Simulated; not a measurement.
**Dielectric response of BeTe (110) films**

Wanted: ε of zincblende BeTe (110) by finite fields on slabs, and the band edges against the vacuum where run.

Program: an electronic-structure code. Level of theory: plane-wave DFT, PBE, built-in PAW (set soft_1); PAW set soft_1, in the first sound run; inputs show where later runs differ. Results are calculated unless marked as measured.

**Measured values to reproduce.**

“The band structure of BeTe - a combined experimental and theoretical study” (1997, arxiv:cond-mat/9712266) quotes from earlier work for BeTe, zincblende (quoted from earlier experiment): band gap (absolute (indirect, Gamma to X) gap) 2.7 eV [literature value quoted in the theory comparison; sample and temperature not stated].

Most raw output is cut from this account.

### Step 1. The starting structure

The cell holds 10 atoms: 5 Be and 5 Te. Cell: a = 3.981 Å, b = 5.630 Å, c = 25.962 Å, α = 90.0°, β = 90.0°, γ = 90.0°. It derives from BeTe (zincblende BeTe). Vacuum lies along c.

Structure file:

```cif
data_structure
_symmetry_space_group_name_H-M 'P 1'
_symmetry_Int_Tables_number 1
_cell_length_a 3.9810
_cell_length_b 5.6300
_cell_length_c 25.9620
_cell_angle_alpha 90.000
_cell_angle_beta 90.000
_cell_angle_gamma 90.000
_cell_volume 581.89
loop_
_atom_site_label
_atom_site_type_symbol
_atom_site_fract_x
_atom_site_fract_y
_atom_site_fract_z
_atom_site_occupancy
Be1 Be 0.50000 0.50000 0.34666 1
Te2 Te 0.00000 0.75000 0.34666 1
Be3 Be 0.00000 0.00000 0.42333 1
Te4 Te 0.50000 0.25000 0.42333 1
Be5 Be 0.50000 0.50000 0.50000 1
Te6 Te 0.00000 0.75000 0.50000 1
Be7 Be 0.00000 0.00000 0.57667 1
Te8 Te 0.50000 0.25000 0.57667 1
Be9 Be 0.50000 0.50000 0.65334 1
Te10 Te 0.00000 0.75000 0.65334 1
```

### Step 2. Relaxation, 10 atoms, units 5

The structure is relaxed first, because levels and dipoles at a surface follow the positions of the outer atoms.

File input.yaml:

```yaml
crystal:
  lattice:
    - [3.98101118, 0.0, 0.0]
    - [0.0, 5.63, 0.0]
    - [0.0, 0.0, 25.9620223562]
  atoms:
    - { symbol: Be, position: [0.5, 0.5, 0.3466602053] }
    - { symbol: Te, position: [0.0, 0.75, 0.3466602053] }
    - { symbol: Be, position: [0.0, 0.0, 0.4233301027] }
    - { symbol: Te, position: [0.5, 0.25, 0.4233301027] }
    - { symbol: Be, position: [0.5, 0.5, 0.5] }
    - { symbol: Te, position: [0.0, 0.75, 0.5] }
    - { symbol: Be, position: [0.0, 0.0, 0.5766698973] }
    - { symbol: Te, position: [0.5, 0.25, 0.5766698973] }
    - { symbol: Be, position: [0.5, 0.5, 0.6533397947] }
    - { symbol: Te, position: [0.0, 0.75, 0.6533397947] }
kpoints:
  mp_grid: { grid: [8, 6, 1] }
hamiltonian:
  xc: pbe
  pseudopotentials: { kind: paw, paw: { folder: soft_1 } }
scf:
  occupations: { method: fixed }
  convergence: { dr2_threshold: 1.0e-09 }
efield:
  axis: 3
  dipole_correction: true
  ramp_position: 0.97
  ramp_width: 0.06
relax:
  f_tol: 0.003
  max_steps: 100
output:
  write_potential: true
  write_density: true
  volumetric_format: npy
```

On the command line:

```console
> dft run input.yaml --threads 4 --pin off --max-ram 8192MiB --backend cpu --events-out ev --progress --plain --runs-dir out
```

Wall time 84 s (4 threads of Intel Xeon Platinum 8375C at 2.90GHz (Ice Lake), shared host); peak memory 1.3 GiB.

Relaxation path:

```csv
step,energy less that of the first step (eV),largest force component (eV/Å)
1,0.0000,1.2469
2,-0.7181,0.6778
3,-0.9981,0.2757
4,-1.0545,0.0674
5,-1.0554,0.0419
6,-1.0558,0.0025
```

Forces are held to the 2 operations that the run works with; a distortion that breaks them can't arise in this run.

The atoms that moved most (Å):

| atom | dx | dy | dz | length |
| --- | --- | --- | --- | --- |
| Be1 | 0.000 | 0.302 | 0.449 | 0.541 |
| Be9 | 0.000 | 0.302 | -0.449 | 0.541 |
| Te10 | 0.000 | 0.015 | 0.195 | 0.196 |
| Te2 | 0.000 | 0.015 | -0.195 | 0.196 |
| Be7 | 0.000 | -0.120 | 0.076 | 0.142 |
| Be3 | 0.000 | -0.120 | -0.076 | 0.142 |
| Te8 | 0.000 | -0.107 | 0.013 | 0.107 |
| Te4 | 0.000 | -0.107 | -0.013 | 0.107 |

The relaxed structure:

```cif
data_structure
_symmetry_space_group_name_H-M 'P 1'
_symmetry_Int_Tables_number 1
_cell_length_a 3.9810
_cell_length_b 5.6300
_cell_length_c 25.9620
_cell_angle_alpha 90.000
_cell_angle_beta 90.000
_cell_angle_gamma 90.000
_cell_volume 581.89
loop_
_atom_site_label
_atom_site_type_symbol
_atom_site_fract_x
_atom_site_fract_y
_atom_site_fract_z
_atom_site_occupancy
Be1 Be 0.50000 0.55362 0.36394 1
Te2 Te 0.00000 0.75258 0.33914 1
Be3 Be 0.00000 0.97870 0.42042 1
Te4 Te 0.50000 0.23104 0.42284 1
Be5 Be 0.50000 0.48226 0.50000 1
Te6 Te 0.00000 0.73584 0.50000 1
Be7 Be 0.00000 0.97870 0.57958 1
Te8 Te 0.50000 0.23104 0.57716 1
Be9 Be 0.50000 0.55362 0.63606 1
Te10 Te 0.00000 0.75258 0.66086 1
```

Numbers from this step:

- gap on the k-mesh: 1.573 eV
- dipole along the normal: -7.90e-6 e·Å
- ionisation energy, upper face: 5.248 eV
- electron affinity, upper face: 3.675 eV

Running mean over 1.991 Å of the planar mean; the ramp of the sawtooth is left out. Table of electron's electrostatic potential energy less the highest filled level by z:

z (Å), electron's electrostatic potential energy less the highest filled level (eV) and a bar from the least value:
```
      3.5       5.25 ##############################
      4.0       5.25 ##############################
      4.5       5.25 ##############################
      5.0       5.25 ##############################
      5.5       5.24 ##############################
      6.0       5.21 ##############################
      6.5       5.09 #############################
      7.0       4.60 ############################
      7.5       3.25 #######################
      8.0       1.57 ################
      8.5      -0.50 #########
      9.0      -1.70 ####
      9.5      -2.14 ##
     10.0      -2.76 
     10.5      -2.78 
     11.0      -2.66 
     11.5      -2.48 #
     12.0      -2.39 #
     12.5      -2.43 #
     13.0      -2.46 #
     13.5      -2.42 #
     14.0      -2.40 #
     14.5      -2.50 #
     15.0      -2.67 
     15.5      -2.79 
     16.0      -2.73 
     16.5      -2.10 ###
     17.0      -1.66 ####
     17.5      -0.34 #########
     18.0       1.72 #################
     18.5       3.37 #######################
     19.0       4.66 ############################
     19.5       5.11 #############################
     20.0       5.21 ##############################
     20.5       5.24 ##############################
     21.0       5.25 ##############################
     21.5       5.25 ##############################
     22.0       5.25 ##############################
     22.5       5.25 ##############################
```

The relaxation took 6 steps and lowered the energy by 1.1 eV; the largest force on the free atoms ends at 0.0025 eV/Å.

The gap is 1.57 eV, with the valence edge 5.25 eV and the conduction edge 3.68 eV under the upper vacuum level.

### Step 3. The relaxed film, single point, 10 atoms, units 5

The film was relaxed beforehand; a single point on the relaxed positions gives its levels and potential.

input.yaml, the sections that differ from step 2:

```yaml
crystal:
  lattice:
    - [3.98101118, 0.0, 0.0]
    - [0.0, 5.63, 0.0]
    - [0.0, 0.0, 25.9620223562]
  atoms:
    - { symbol: Be, position: [0.5, 0.5536218402, 0.3639435891] }
    - { symbol: Te, position: [0.0, 0.7525813358, 0.3391375608] }
    - { symbol: Be, position: [0.0, -0.0212990091, 0.4204156917] }
    - { symbol: Te, position: [0.5, 0.2310449241, 0.422844078] }
    - { symbol: Be, position: [0.5, 0.4822644859, 0.4999999963] }
    - { symbol: Te, position: [0.0, 0.7358378961, 0.5000000046] }
    - { symbol: Be, position: [0.0, -0.0212991229, 0.5795842966] }
    - { symbol: Te, position: [0.5, 0.2310448239, 0.5771559292] }
    - { symbol: Be, position: [0.5, 0.5536216581, 0.6360564111] }
    - { symbol: Te, position: [0.0, 0.752581168, 0.6608624426] }
output:
  eigenvalues: true
  write_potential: true
  write_density: true
  volumetric_format: npy
# kpoints, hamiltonian, scf, efield: as in step 2
# relax: removed
```

Elapsed: 23 s, on 4 threads; peak memory 1.4 GiB; 89 s of CPU time.

Numbers from this step:

```
dipole along the normal : -2.10e-5 e·Å
```

Running mean over 1.991 Å of the planar mean; the ramp of the sawtooth is left out. Electron's electrostatic potential energy less the highest filled level against z:

z (Å), electron's electrostatic potential energy less the highest filled level (eV) and a bar from the least value:
```
      3.5       5.25 ##############################
      4.0       5.25 ##############################
      4.5       5.25 ##############################
      5.0       5.25 ##############################
      5.5       5.24 ##############################
      6.0       5.21 ##############################
      6.5       5.09 #############################
      7.0       4.60 ############################
      7.5       3.25 #######################
      8.0       1.57 ################
      8.5      -0.50 #########
      9.0      -1.70 ####
      9.5      -2.14 ##
     10.0      -2.76 
     10.5      -2.78 
     11.0      -2.66 
     11.5      -2.48 #
     12.0      -2.39 #
     12.5      -2.43 #
     13.0      -2.46 #
     13.5      -2.42 #
     14.0      -2.40 #
     14.5      -2.50 #
     15.0      -2.67 
     15.5      -2.79 
     16.0      -2.73 
     16.5      -2.10 ###
     17.0      -1.66 ####
     17.5      -0.34 #########
     18.0       1.72 #################
     18.5       3.37 #######################
     19.0       4.66 ############################
     19.5       5.11 #############################
     20.0       5.21 ##############################
     20.5       5.24 ##############################
     21.0       5.25 ##############################
     21.5       5.25 ##############################
     22.0       5.25 ##############################
     22.5       5.25 ##############################
```

The gap is 1.57 eV, with the valence edge 5.25 eV and the conduction edge 3.68 eV under the upper vacuum level.

### Step 4. Single point, 10 atoms, units 5, field 0.1 V/Å

A sawtooth potential applies the field, turning back in the middle of the vacuum. With the dipole correction the typed value is the field outside the slab. The induced dipole is small, so the SCF threshold is tight.

input.yaml, as its differences from that of step 3:

```diff
@@ -23,3 +23,3 @@
   occupations: { method: fixed }
-  convergence: { dr2_threshold: 1.0e-09 }
+  convergence: { dr2_threshold: 1.0e-10 }
 efield:
@@ -29,4 +29,4 @@
   ramp_width: 0.06
+  amplitude: 0.1
 output:
-  eigenvalues: true
   write_potential: true
```

Wall time 24 s (4 threads); peak memory 1.4 GiB; 91 s of CPU time.

This step gave:

```
gap on the k-mesh       : 1.567 eV
dipole along the normal : 0.1176 e·Å
```

The dipole is 0.118 e·Å, and the gap on the mesh 1.567 eV.

### Step 5. Atoms held, 10 atoms, units 5, field -0.1 V/Å

input.yaml, as its differences from that of step 4:

```diff
@@ -29,3 +29,3 @@
   ramp_width: 0.06
-  amplitude: 0.1
+  amplitude: -0.1
 output:
```

Wall time 23 s (4 threads); peak memory 1.4 GiB; 89 s of CPU time.

The dipole is -0.118 e·Å, and the gap on the mesh 1.567 eV.

### Step 6. Response with the atoms held, 10 atoms, units 5

This step: plane-wave DFT, PBE, built-in PAW (set soft_1); response to a field along the normal, atoms held; PAW set soft_1.

The two fields give this film's response with the atoms held: the electronic part.

This step gave:

```yaml
equivalent_conductor_thickness_p_eps_0ae: 9.492 Å
distance_between_the_outer_atoms: 8.353 Å
thickness: 9.953 Å
inner_field_over_outer_field: 0.1303
local_eps_in_the_middle: 7.676
```

Local field over the applied field, running mean. From the potentials at -0.1 and 0.1 V/Å; running mean over 1.991 Å, taken twice. Local field over applied field against z:

```csv
z (Å),local field over applied field
4.0,0.999
4.5,0.996
5.0,0.989
5.5,0.970
6.0,0.928
6.5,0.851
7.0,0.735
7.5,0.589
8.0,0.434
8.5,0.297
9.0,0.198
9.5,0.143
10.0,0.125
10.5,0.127
11.0,0.133
11.5,0.136
12.0,0.133
12.5,0.130
13.0,0.129
13.5,0.130
14.0,0.134
14.5,0.136
15.0,0.133
15.5,0.126
16.0,0.125
16.5,0.146
17.0,0.204
17.5,0.306
18.0,0.445
18.5,0.601
19.0,0.745
19.5,0.858
20.0,0.932
20.5,0.972
21.0,0.989
21.5,0.996
```

The induced electron density oscillates, so the rows of the table below give means over windows of 2.02 Å about each position, cut where the curve ends. Its maxima inside the range that stand out by 2 % of the span (Å: e/Å³ per V/Å): 7.6: 0.00290, 11.5: 9.0e-4, 13.6: 7.6e-4, 15.6: 0.00103. Its minima: 10.4: -0.00103, 12.4: -7.6e-4, 14.4: -9.0e-4, 18.3: -0.00290.

Electrons, planar mean, per unit field. Table of induced electron density by z; means over each step:

| z (Å) | induced electron density (e/Å³ per V/Å) |
| --- | --- |
| 4.90 | 6.0e-5 |
| 6.92 | 0.00159 |
| 8.94 | 9.1e-4 |
| 10.96 | -6.5e-5 |
| 12.98 | -5.8e-7 |
| 15.00 | 6.7e-5 |
| 17.02 | -9.2e-4 |
| 19.04 | -0.00159 |
| 21.06 | -6.4e-5 |

By hand: between -0.1 and 0.1 V/Å the dipole changes by 0.2351 e·Å, a slope of 1.176 e·Å²/V. A perfect conductor of thickness t has p = ε₀AEt, so t = 180.95 × 1.176 / 22.413 = 9.49 Å (e/ε₀ = 180.95 V·Å, A in Å²).

The induced dipole is that of a conductor 9.49 Å thick.

### Step 7. Relaxing in the field, 10 atoms, field 0.05 V/Å

This step: plane-wave DFT, PBE, built-in PAW (set soft_1); PAW set soft_1.

Now the atoms may follow the field. A weak field makes forces of meV/Å to tens of meV/Å, so the force tolerance is set well below the usual one.

input.yaml, as its differences from that of step 5:

```diff
@@ -29,3 +29,6 @@
   ramp_width: 0.06
-  amplitude: -0.1
+  amplitude: 0.05
+relax:
+  f_tol: 0.0006
+  max_steps: 70
 output:
```

Elapsed: 63 s, on 4 threads; peak memory 1.3 GiB; 4 min of CPU time.

Hardly anything moved in the relaxation; the energy changed by under 0.2 meV an atom.

Numbers from this step:

```
gap on the k-mesh       : 1.572 eV
dipole along the normal : 0.06004 e·Å
```

The relaxation took 5 steps and lowered the energy by 3.3e-5 eV; the largest force on the free atoms ends at 4.7e-4 eV/Å.

The dipole is 0.0600 e·Å, and the gap on the mesh 1.572 eV.

### Step 8. Relaxing in the field, 10 atoms, field -0.05 V/Å

The opposite sign, again from the field-free geometry; the difference of the two cancels what relaxes without a field.

input.yaml, as its differences from that of step 7:

```diff
@@ -29,3 +29,3 @@
   ramp_width: 0.06
-  amplitude: 0.05
+  amplitude: -0.05
 relax:
```

Run time: 51 s. Hardware: 4 threads; peak memory 1.2 GiB; 3.3 min of CPU time.

No atom moved by 0.005 Å in the relaxation.

The relaxation took 4 steps and lowered the energy by 3.3e-5 eV; the largest force on the free atoms ends at 3.6e-4 eV/Å.

The dipole is -0.0600 e·Å, and the gap on the mesh 1.572 eV.

### Step 9. Response with the atoms relaxed, 10 atoms, units 5

This step: plane-wave DFT, PBE, built-in PAW (set soft_1); response to a field along the normal, atoms relaxed; PAW set soft_1.

The two relaxed runs give the static response.

This step gave:

```
equivalent conductor thickness p/(ε₀AE) : 9.693 Å
inner field over outer field            : 0.1302
local ε in the middle                   : 7.680
```

Local field over the applied field, running mean. From the potentials at -0.05 and 0.05 V/Å; running mean over 1.991 Å, taken twice. The local field over applied field by z:

z (Å), local field over applied field and a bar:
```
        4      0.999 ##############################
        5      0.988 ##############################
        6      0.916 ###########################
        7      0.722 #####################
        8      0.451 ############
        9      0.211 ####
       10      0.084 
       11      0.082 
       12      0.119 #
       13      0.132 ##
       14      0.118 #
       15      0.081 
       16      0.086 
       17      0.218 ####
       18      0.460 ############
       19      0.732 #####################
       20      0.922 ###########################
       21      0.989 ##############################
```

The induced dipole is that of a conductor 9.69 Å thick.

### Step 10. Relaxing the film, 16 atoms, units 8

This step: plane-wave DFT, PBE, built-in PAW (set soft_1); PAW set soft_1.

System of this step: BeTe (110), 8 units. The cell holds 16 atoms: 8 Be and 8 Te. Cell: a = 3.981 Å, b = 5.630 Å, c = 31.934 Å, α = 90.0°, β = 90.0°, γ = 90.0°. It derives from BeTe (zincblende BeTe). Vacuum lies along c.

The next thickness, treated alike, so that differences show the interior and the faces cancel.

File input.yaml:

```yaml
crystal:
  lattice:
    - [3.98101118, 0.0, 0.0]
    - [0.0, 5.63, 0.0]
    - [0.0, 0.0, 31.9335391233]
  atoms:
    - { symbol: Be, position: [0.5, 0.5, 0.2818353445] }
    - { symbol: Te, position: [0.0, 0.75, 0.2818353445] }
    - { symbol: Be, position: [0.0, 0.0, 0.3441681032] }
    - { symbol: Te, position: [0.5, 0.25, 0.3441681032] }
    - { symbol: Be, position: [0.5, 0.5, 0.4065008619] }
    - { symbol: Te, position: [0.0, 0.75, 0.4065008619] }
    - { symbol: Be, position: [0.0, 0.0, 0.4688336206] }
    - { symbol: Te, position: [0.5, 0.25, 0.4688336206] }
    - { symbol: Be, position: [0.5, 0.5, 0.5311663794] }
    - { symbol: Te, position: [0.0, 0.75, 0.5311663794] }
    - { symbol: Be, position: [0.0, 0.0, 0.5934991381] }
    - { symbol: Te, position: [0.5, 0.25, 0.5934991381] }
    - { symbol: Be, position: [0.5, 0.5, 0.6558318968] }
    - { symbol: Te, position: [0.0, 0.75, 0.6558318968] }
    - { symbol: Be, position: [0.0, 0.0, 0.7181646555] }
    - { symbol: Te, position: [0.5, 0.25, 0.7181646555] }
kpoints:
  mp_grid: { grid: [8, 6, 1] }
hamiltonian:
  xc: pbe
  pseudopotentials: { kind: paw, paw: { folder: soft_1 } }
scf:
  occupations: { method: fixed }
  convergence: { dr2_threshold: 1.0e-09 }
efield:
  axis: 3
  dipole_correction: true
  ramp_position: 0.97
  ramp_width: 0.06
relax:
  f_tol: 0.003
  max_steps: 100
output:
  write_potential: true
  write_density: true
  volumetric_format: npy
```

Wall time 3.2 min (4 threads); peak memory 2 GiB; 12 min of CPU time.

The steps of the relaxation:

```csv
step,energy less that of the first step (eV),largest force component (eV/Å)
1,0.0000,1.2566
2,-0.7002,0.6569
3,-0.9829,0.2640
4,-1.0460,0.0401
5,-1.0469,0.0177
6,-1.0470,0.0032
7,-1.0471,0.0003
```

Forces are held to the 2 operations that the run works with; a distortion that breaks them can't arise in this run.

The atoms that moved most (Å):

```
atom     dx      dy      dz  length
Be15  0.000   0.336  -0.425   0.542
 Be1  0.000   0.336   0.425   0.542
Te16  0.000   0.047   0.227   0.232
 Te2  0.000   0.047  -0.227   0.232
 Be3  0.000  -0.082  -0.113   0.139
Be13  0.000  -0.082   0.113   0.139
 Te4  0.000  -0.070  -0.030   0.076
Te14  0.000  -0.070   0.030   0.076
```

The relaxation took 7 steps and lowered the energy by 1.0 eV; the largest force on the free atoms ends at 3.3e-4 eV/Å.

The gap is 1.65 eV, with the valence edge 5.18 eV and the conduction edge 3.54 eV under the upper vacuum level.

(Part 1 of 3 ends here.)

[Logs are printed without paths, hosts, clocks, repeated set-up lines and the standing remarks that a program may print on its own settings, such as how far it seeks lower states.]

[Hosts, paths, dates, database ids (printed as entryN), source tags and the programs' standing remarks are cut or masked in the printed files.]

[Maps of the electrostatic potential energy from the program leave out the sawtooth potential of an applied field or a dipole correction, so their vacuum need not be flat; planar profiles and work functions include it.]
